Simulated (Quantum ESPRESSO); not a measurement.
# Magnetic state of La2InNi2 from several starts, part 2 of 3

A self-consistent run ends on one state, which hangs on the start. Several orders of La2InNi2 are started in Quantum ESPRESSO and their energies compared.

Quantum ESPRESSO 7.5; PBE; plane waves with GBRV 1.5 PBE potentials, no spin-orbit coupling.

So far: Starting point; Start 1: ferro ++++.

## Step 3: Start 2: antiferro ++−−

File pw.in:

```
&CONTROL
  calculation = 'scf'
  prefix = 'pwscf'
  outdir = './tmp'
  pseudo_dir = './pseudo'
  disk_io = 'nowf'
/
&SYSTEM
  ibrav = 0
  celldm(1) = 8
  nat = 10
  ntyp = 4
  ecutwfc = 40
  ecutrho = 280
  nbnd = 88
  occupations = 'smearing'
  smearing = 'fd'
  degauss = 0.00367493
  nspin = 2
  starting_magnetization(1) = 0
  starting_magnetization(2) = 0
  starting_magnetization(3) = 0.0556
  starting_magnetization(4) = -0.0556
/
&ELECTRONS
  conv_thr = 2d-08
  electron_maxstep = 150
  mixing_beta = 0.3
/
ATOMIC_SPECIES
La    138.9055 la_pbe_v1.uspp.F.UPF
In    114.8180 in_pbe_v1.4.uspp.F.UPF
Ni1    58.6934 ni_pbe_v1.4.uspp.F.UPF
Ni2    58.6934 ni_pbe_v1.4.uspp.F.UPF
CELL_PARAMETERS alat
   1.7919793699767    0.0000000000000    0.0000000000000
   0.0000000000000    1.7919793699767    0.0000000000000
   0.0000000000000    0.0000000000000    0.9097014881433
ATOMIC_POSITIONS crystal
La      0.1754168200    0.6754168200    0.5000000000
La      0.8245831800    0.3245831800    0.5000000000
La      0.3245831800    0.1754168200    0.5000000000
La      0.6754168200    0.8245831800    0.5000000000
In      0.5000000000    0.5000000000    0.0000000000
In      0.0000000000    0.0000000000    0.0000000000
Ni1     0.6199806900    0.1199806900    0.0000000000
Ni1     0.3800193100    0.8800193100    0.0000000000
Ni2     0.8800193100    0.6199806900    0.0000000000
Ni2     0.1199806900    0.3800193100    0.0000000000
K_POINTS automatic
4 4 8 0 0 0
```

On the command line:

```console
> OMP_NUM_THREADS=1 mpirun -n 4 pw.x -nk 4 -in pw.in > pw.out
```

Output:

```text
[banner, memory and clock lines left out]
Program PWSCF v.7.5 starts

     Message from routine setup:
     using ibrav=0 with symmetry is DISCOURAGED, use correct ibrav instead

     bravais-lattice index     =            0
     lattice parameter (alat)  =       8.0000  a.u.
     unit-cell volume          =    1495.6669 (a.u.)^3
     number of atoms/cell      =           10
     number of atomic types    =            4
     number of electrons       =       142.00
     number of Kohn-Sham states=           88
     kinetic-energy cutoff     =      40.0000  Ry
     charge density cutoff     =     280.0000  Ry
     scf convergence threshold =      2.0E-08
     mixing beta               =       0.3000
     number of iterations used =            8  plain     mixing
     Exchange-correlation=  SLA  PW   PBX  PBC
                           (   1   4   3   4   0   0   0)

     celldm(1)=   8.000000  celldm(2)=   0.000000  celldm(3)=   0.000000
     celldm(4)=   0.000000  celldm(5)=   0.000000  celldm(6)=   0.000000

     crystal axes: (cart. coord. in units of alat)
               a(1) = (   1.791979   0.000000   0.000000 )
               a(2) = (   0.000000   1.791979   0.000000 )
               a(3) = (   0.000000   0.000000   0.909701 )

     reciprocal axes: (cart. coord. in units 2 pi/alat)
               b(1) = (  0.558042  0.000000  0.000000 )
               b(2) = (  0.000000  0.558042  0.000000 )
               b(3) = (  0.000000  0.000000  1.099262 )

     PseudoPot. # 1 for La read from file:
     la_pbe_v1.uspp.F.UPF
     Pseudo is Ultrasoft + core correction, Zval = 11.0

     PseudoPot. # 2 for In read from file:
     in_pbe_v1.4.uspp.F.UPF
     Pseudo is Ultrasoft + core correction, Zval = 13.0

     PseudoPot. # 3 for Ni read from file:
     ni_pbe_v1.4.uspp.F.UPF
     Pseudo is Ultrasoft + core correction, Zval = 18.0

     PseudoPot. # 4 for Ni read from file:
     ni_pbe_v1.4.uspp.F.UPF
     Pseudo is Ultrasoft + core correction, Zval = 18.0

     atomic species   valence    mass     pseudopotential
     La               11.00   138.90550     La( 1.00)
     In               13.00   114.81800     In( 1.00)
     Ni1              18.00    58.69340     Ni( 1.00)
     Ni2              18.00    58.69340     Ni( 1.00)

     Starting magnetic structure
     atomic species   magnetization
     La              0.000
     In              0.000
     Ni1             0.056
     Ni2            -0.056

      8 Sym. Ops., with inversion, found ( 4 have fractional translation)

   Cartesian axes

     site n.     atom                  positions (alat units)
         1        La     tau(   1) = (   0.3143433   1.2103330   0.4548507  )
         2        La     tau(   2) = (   1.4776360   0.5816464   0.4548507  )
         3        La     tau(   3) = (   0.5816464   0.3143433   0.4548507  )
         4        La     tau(   4) = (   1.2103330   1.4776360   0.4548507  )
         5        In     tau(   5) = (   0.8959897   0.8959897   0.0000000  )
         6        In     tau(   6) = (   0.0000000   0.0000000   0.0000000  )
         7        Ni1    tau(   7) = (   1.1109926   0.2150029   0.0000000  )
         8        Ni1    tau(   8) = (   0.6809868   1.5769764   0.0000000  )
         9        Ni2    tau(   9) = (   1.5769764   1.1109926   0.0000000  )
        10        Ni2    tau(  10) = (   0.2150029   0.6809868   0.0000000  )

     number of k points=    35  Fermi-Dirac smearing, width (Ry)=  0.0037
                       cart. coord. in units 2pi/alat
        k(    1) = (   0.0000000   0.0000000   0.0000000), wk =   0.0078125
        k(    2) = (   0.0000000   0.0000000   0.1374077), wk =   0.0156250
        k(    3) = (   0.0000000   0.0000000   0.2748154), wk =   0.0156250
        k(    4) = (   0.0000000   0.0000000   0.4122231), wk =   0.0156250
        k(    5) = (   0.0000000   0.0000000  -0.5496308), wk =   0.0078125
        [... 30 further k-points ...]

     Dense  grid:   118415 G-vectors     FFT dimensions: (  80,  80,  40)

     Smooth grid:    51085 G-vectors     FFT dimensions: (  60,  60,  30)

     Check: negative core charge=   -0.000005
     Generating pointlists ...
     new r_m :   0.2845 (alat units)  2.2761 (a.u.) for type    1
     new r_m :   0.2946 (alat units)  2.3566 (a.u.) for type    2
     new r_m :   0.2508 (alat units)  2.0068 (a.u.) for type    3
     new r_m :   0.2508 (alat units)  2.0068 (a.u.) for type    4

     Initial potential from superposition of free atoms

     starting charge     130.8717, renormalised to     142.0000

     negative rho (up, down):  1.521E-01 1.521E-01
     Starting wfcs are  150 randomized atomic wfcs

     Self-consistent Calculation

     iteration #  1     ecut=    40.00 Ry     beta= 0.30
     Davidson diagonalization with overlap
     ethr =  1.00E-02,  avg # of iterations =  2.2

     total energy              =   -1958.60547560 Ry
     estimated scf accuracy    <     260.58223113 Ry

     total magnetization       =     0.00 Bohr mag/cell
     absolute magnetization    =     0.22 Bohr mag/cell

     iteration #  2     ecut=    40.00 Ry     beta= 0.30
     Davidson diagonalization with overlap
     ethr =  1.00E-02,  avg # of iterations =  6.1

     total energy              =   -2053.63694862 Ry
     estimated scf accuracy    <     123.72974396 Ry

     total magnetization       =     0.00 Bohr mag/cell
     absolute magnetization    =     0.29 Bohr mag/cell

     [... further iterations left out ...]

     iteration # 21     ecut=    40.00 Ry     beta= 0.30
     Davidson diagonalization with overlap
     ethr =  7.77E-11,  avg # of iterations =  4.3

     negative rho (up, down):  9.311E-02 9.310E-02

     total energy              =   -2050.65802794 Ry
     estimated scf accuracy    <       0.00000005 Ry

     total magnetization       =     0.00 Bohr mag/cell
     absolute magnetization    =     0.00 Bohr mag/cell

     iteration # 22     ecut=    40.00 Ry     beta= 0.30
     Davidson diagonalization with overlap
     ethr =  3.27E-11,  avg # of iterations =  3.9

     negative rho (up, down):  9.311E-02 9.311E-02

     Magnetic moment per site  (integrated on atomic sphere of radius R)
     atom   1 (R=0.285)  charge=  7.9262  magn=  0.0000
     atom   2 (R=0.285)  charge=  7.9262  magn=  0.0000
     atom   3 (R=0.285)  charge=  7.9262  magn= -0.0001
     atom   4 (R=0.285)  charge=  7.9262  magn= -0.0001
     atom   5 (R=0.295)  charge= 11.4149  magn=  0.0000
     atom   6 (R=0.295)  charge= 11.4149  magn=  0.0000
     atom   7 (R=0.251)  charge= 16.8527  magn=  0.0002
     atom   8 (R=0.251)  charge= 16.8527  magn=  0.0002
     atom   9 (R=0.251)  charge= 16.8526  magn= -0.0002
     atom  10 (R=0.251)  charge= 16.8526  magn= -0.0002

     End of self-consistent calculation

     [... lines left out ...]
     the Fermi energy is    13.4640 ev

!    total energy              =   -2050.65802799 Ry
     estimated scf accuracy    <       0.00000002 Ry
     smearing contrib. (-TS)   =      -0.00426819 Ry
     internal energy E=F+TS    =   -2050.65375980 Ry

     The total energy is F=E-TS. E is the sum of the following terms:
     one-electron contribution =   -1242.24963120 Ry
     hartree contribution      =     705.37911616 Ry
     xc contribution           =    -415.36628010 Ry
     ewald contribution        =   -1098.41696467 Ry

     total magnetization       =    -0.00 Bohr mag/cell
     absolute magnetization    =     0.00 Bohr mag/cell

     convergence has been achieved in  22 iterations
```

The job ended after 11 min (4 MPI ranks of Intel Xeon Platinum 8488C (Sapphire Rapids), shared host; peak memory 2.2 GiB).

Spin moment in the atom's sphere by atom:

```
atom  spin moment in the atom's sphere (μB)
 La1                                 0.0000
 La2                                 0.0000
 La3                                -0.0001
 La4                                -0.0001
 In5                                 0.0000
 In6                                 0.0000
 Ni7                                 0.0002
 Ni8                                 0.0002
 Ni9                                -0.0002
Ni10                                -0.0002
```

Read from the output:

* smearing term TS: 0.05807 eV
* magnetization: 0 μB
* absolute magnetization: 0 μB
* final state: non-magnetic

Valence density in the ab plane at fractional z = 0.000, with atoms of In and Ni within 0.2 Å of it. It is the smooth field of the valence electrons, not physical close to the nuclei.

Ten steps, logarithmic in the rise over the least value, from '0' (0 e/Å³) to '9' (36 e/Å³), each cell a mean:
```
652100244310000000146
431001489620000000024
110001599720000000011
000001367510000000000
000000122100000000000
000000000000000002321
100000000000000025773
100000000111100027994
100000001344210026984
100000002566410013442
112210013676410001111
157631002465310000000
279951001232100000000
269841000011000000000
135420000000000000000
011100000000111000000
000000000002453100000
100000000014897200000
321000000014997300012
642000000013675100135
763100011101221000146
```
Columns run along a (7.6 Å), rows up along b (7.6 Å). Atoms in or near the plane, at fractional coordinates: In at (0.50, 0.50), In at (0.00, 0.00), Ni at (0.62, 0.12), Ni at (0.38, 0.88), Ni at (0.88, 0.62), Ni at (0.12, 0.38).

## Step 4: Run 3, typed as antiferro +−+−

pw.in: that of step 3 with these lines changed.

```diff
@@ -46,4 +46,4 @@
 Ni1     0.6199806900    0.1199806900    0.0000000000
-Ni1     0.3800193100    0.8800193100    0.0000000000
-Ni2     0.8800193100    0.6199806900    0.0000000000
+Ni2     0.3800193100    0.8800193100    0.0000000000
+Ni1     0.8800193100    0.6199806900    0.0000000000
 Ni2     0.1199806900    0.3800193100    0.0000000000
```

Output:

```text
     [... lines left out ...]
Program PWSCF v.7.5 starts
     [... lines left out ...]
     number of atoms/cell      =           10
     [... lines left out ...]
     number of electrons       =       142.00
     number of Kohn-Sham states=           88
     kinetic-energy cutoff     =      40.0000  Ry
     charge density cutoff     =     280.0000  Ry
     scf convergence threshold =      2.0E-08
     [... lines left out ...]
      4 Sym. Ops. (no inversion) found ( 2 have fractional translation)
     [... lines left out ...]
     number of k points=    45  Fermi-Dirac smearing, width (Ry)=  0.0037
     [... lines left out ...]
     iteration # 24     ecut=    40.00 Ry     beta= 0.30
     [... lines left out ...]
     Magnetic moment per site  (integrated on atomic sphere of radius R)
     atom   1 (R=0.285)  charge=  7.9262  magn=  0.0000
     atom   2 (R=0.285)  charge=  7.9262  magn= -0.0001
     atom   3 (R=0.285)  charge=  7.9262  magn=  0.0000
     atom   4 (R=0.285)  charge=  7.9262  magn= -0.0001
     atom   5 (R=0.295)  charge= 11.4149  magn=  0.0000
     atom   6 (R=0.295)  charge= 11.4149  magn=  0.0000
     atom   7 (R=0.251)  charge= 16.8527  magn=  0.0002
     atom   8 (R=0.251)  charge= 16.8528  magn= -0.0001
     atom   9 (R=0.251)  charge= 16.8527  magn=  0.0002
     atom  10 (R=0.251)  charge= 16.8528  magn= -0.0001
     [... lines left out ...]
     the Fermi energy is    13.4639 ev
!    total energy              =   -2050.65802802 Ry
     estimated scf accuracy    <       0.00000001 Ry
     smearing contrib. (-TS)   =      -0.00426791 Ry
     [... lines left out ...]
     total magnetization       =     0.00 Bohr mag/cell
     absolute magnetization    =     0.00 Bohr mag/cell
     convergence has been achieved in  24 iterations
```

The job ended after 17 min (4 MPI ranks; peak memory 2.4 GiB; 69 min of CPU time).

Spin moment in the atom's sphere by atom:

```
atom  spin moment in the atom's sphere (μB)
 La1                                 0.0000
 La2                                -0.0001
 La3                                 0.0000
 La4                                -0.0001
 In5                                 0.0000
 In6                                 0.0000
 Ni7                                 0.0002
 Ni8                                -0.0001
 Ni9                                 0.0002
Ni10                                -0.0001
```

Read from the output:

```
smearing term TS       : 0.05807 eV
magnetization          : 0 μB
absolute magnetization : 0 μB
final state            : non-magnetic
```

## Step 5: Start 4: ferri +++−

pw.in: that of step 4 with these lines changed.

```diff
@@ -14,3 +14,3 @@
   ecutrho = 280
-  nbnd = 88
+  nbnd = 89
   occupations = 'smearing'
@@ -46,3 +46,3 @@
 Ni1     0.6199806900    0.1199806900    0.0000000000
-Ni2     0.3800193100    0.8800193100    0.0000000000
+Ni1     0.3800193100    0.8800193100    0.0000000000
 Ni1     0.8800193100    0.6199806900    0.0000000000
```

Output:

```text
     [... lines left out ...]
Program PWSCF v.7.5 starts
     [... lines left out ...]
     number of atoms/cell      =           10
     [... lines left out ...]
     number of electrons       =       142.00
     number of Kohn-Sham states=           89
     kinetic-energy cutoff     =      40.0000  Ry
     charge density cutoff     =     280.0000  Ry
     scf convergence threshold =      2.0E-08
     [... lines left out ...]
      4 Sym. Ops. (no inversion) found ( 2 have fractional translation)
     [... lines left out ...]
     number of k points=    35  Fermi-Dirac smearing, width (Ry)=  0.0037
     [... lines left out ...]
     iteration # 25     ecut=    40.00 Ry     beta= 0.30
     [... lines left out ...]
     Magnetic moment per site  (integrated on atomic sphere of radius R)
     atom   1 (R=0.285)  charge=  7.9262  magn= -0.0000
     atom   2 (R=0.285)  charge=  7.9262  magn= -0.0000
     atom   3 (R=0.285)  charge=  7.9262  magn= -0.0000
     atom   4 (R=0.285)  charge=  7.9262  magn= -0.0001
     atom   5 (R=0.295)  charge= 11.4149  magn=  0.0000
     atom   6 (R=0.295)  charge= 11.4149  magn=  0.0000
     atom   7 (R=0.251)  charge= 16.8527  magn=  0.0002
     atom   8 (R=0.251)  charge= 16.8527  magn=  0.0002
     atom   9 (R=0.251)  charge= 16.8527  magn= -0.0001
     atom  10 (R=0.251)  charge= 16.8527  magn= -0.0002
     [... lines left out ...]
     the Fermi energy is    13.4640 ev
!    total energy              =   -2050.65802802 Ry
     estimated scf accuracy    <          6.1E-09 Ry
     smearing contrib. (-TS)   =      -0.00426807 Ry
     [... lines left out ...]
     total magnetization       =    -0.00 Bohr mag/cell
     absolute magnetization    =     0.00 Bohr mag/cell
     convergence has been achieved in  25 iterations
```

The job ended after 11 min (4 MPI ranks; peak memory 2.3 GiB; 42 min of CPU time).

Read from the output:

```yaml
smearing_term_ts: 0.05807 eV
magnetization: 0 μB
absolute_magnetization: 0 μB
final_state: non-magnetic
largest_moment: 0 μB
```

(Continued in part 3 of 3.)

[Logs and program files are shortened in this print: banners, set-up blocks, solver, clock and traceback lines can be left out without a mark of their own.]

[Logs are printed without paths, hosts, clocks, repeated set-up lines and the standing remarks that a program may print on its own settings, such as how far it seeks lower states.]

[Hosts, paths, dates, database ids (printed as entryN), source tags and the programs' standing remarks are cut or masked in the printed files.]

[Where a cell is said to come from a database of computed structures, the database is the Materials Project.]
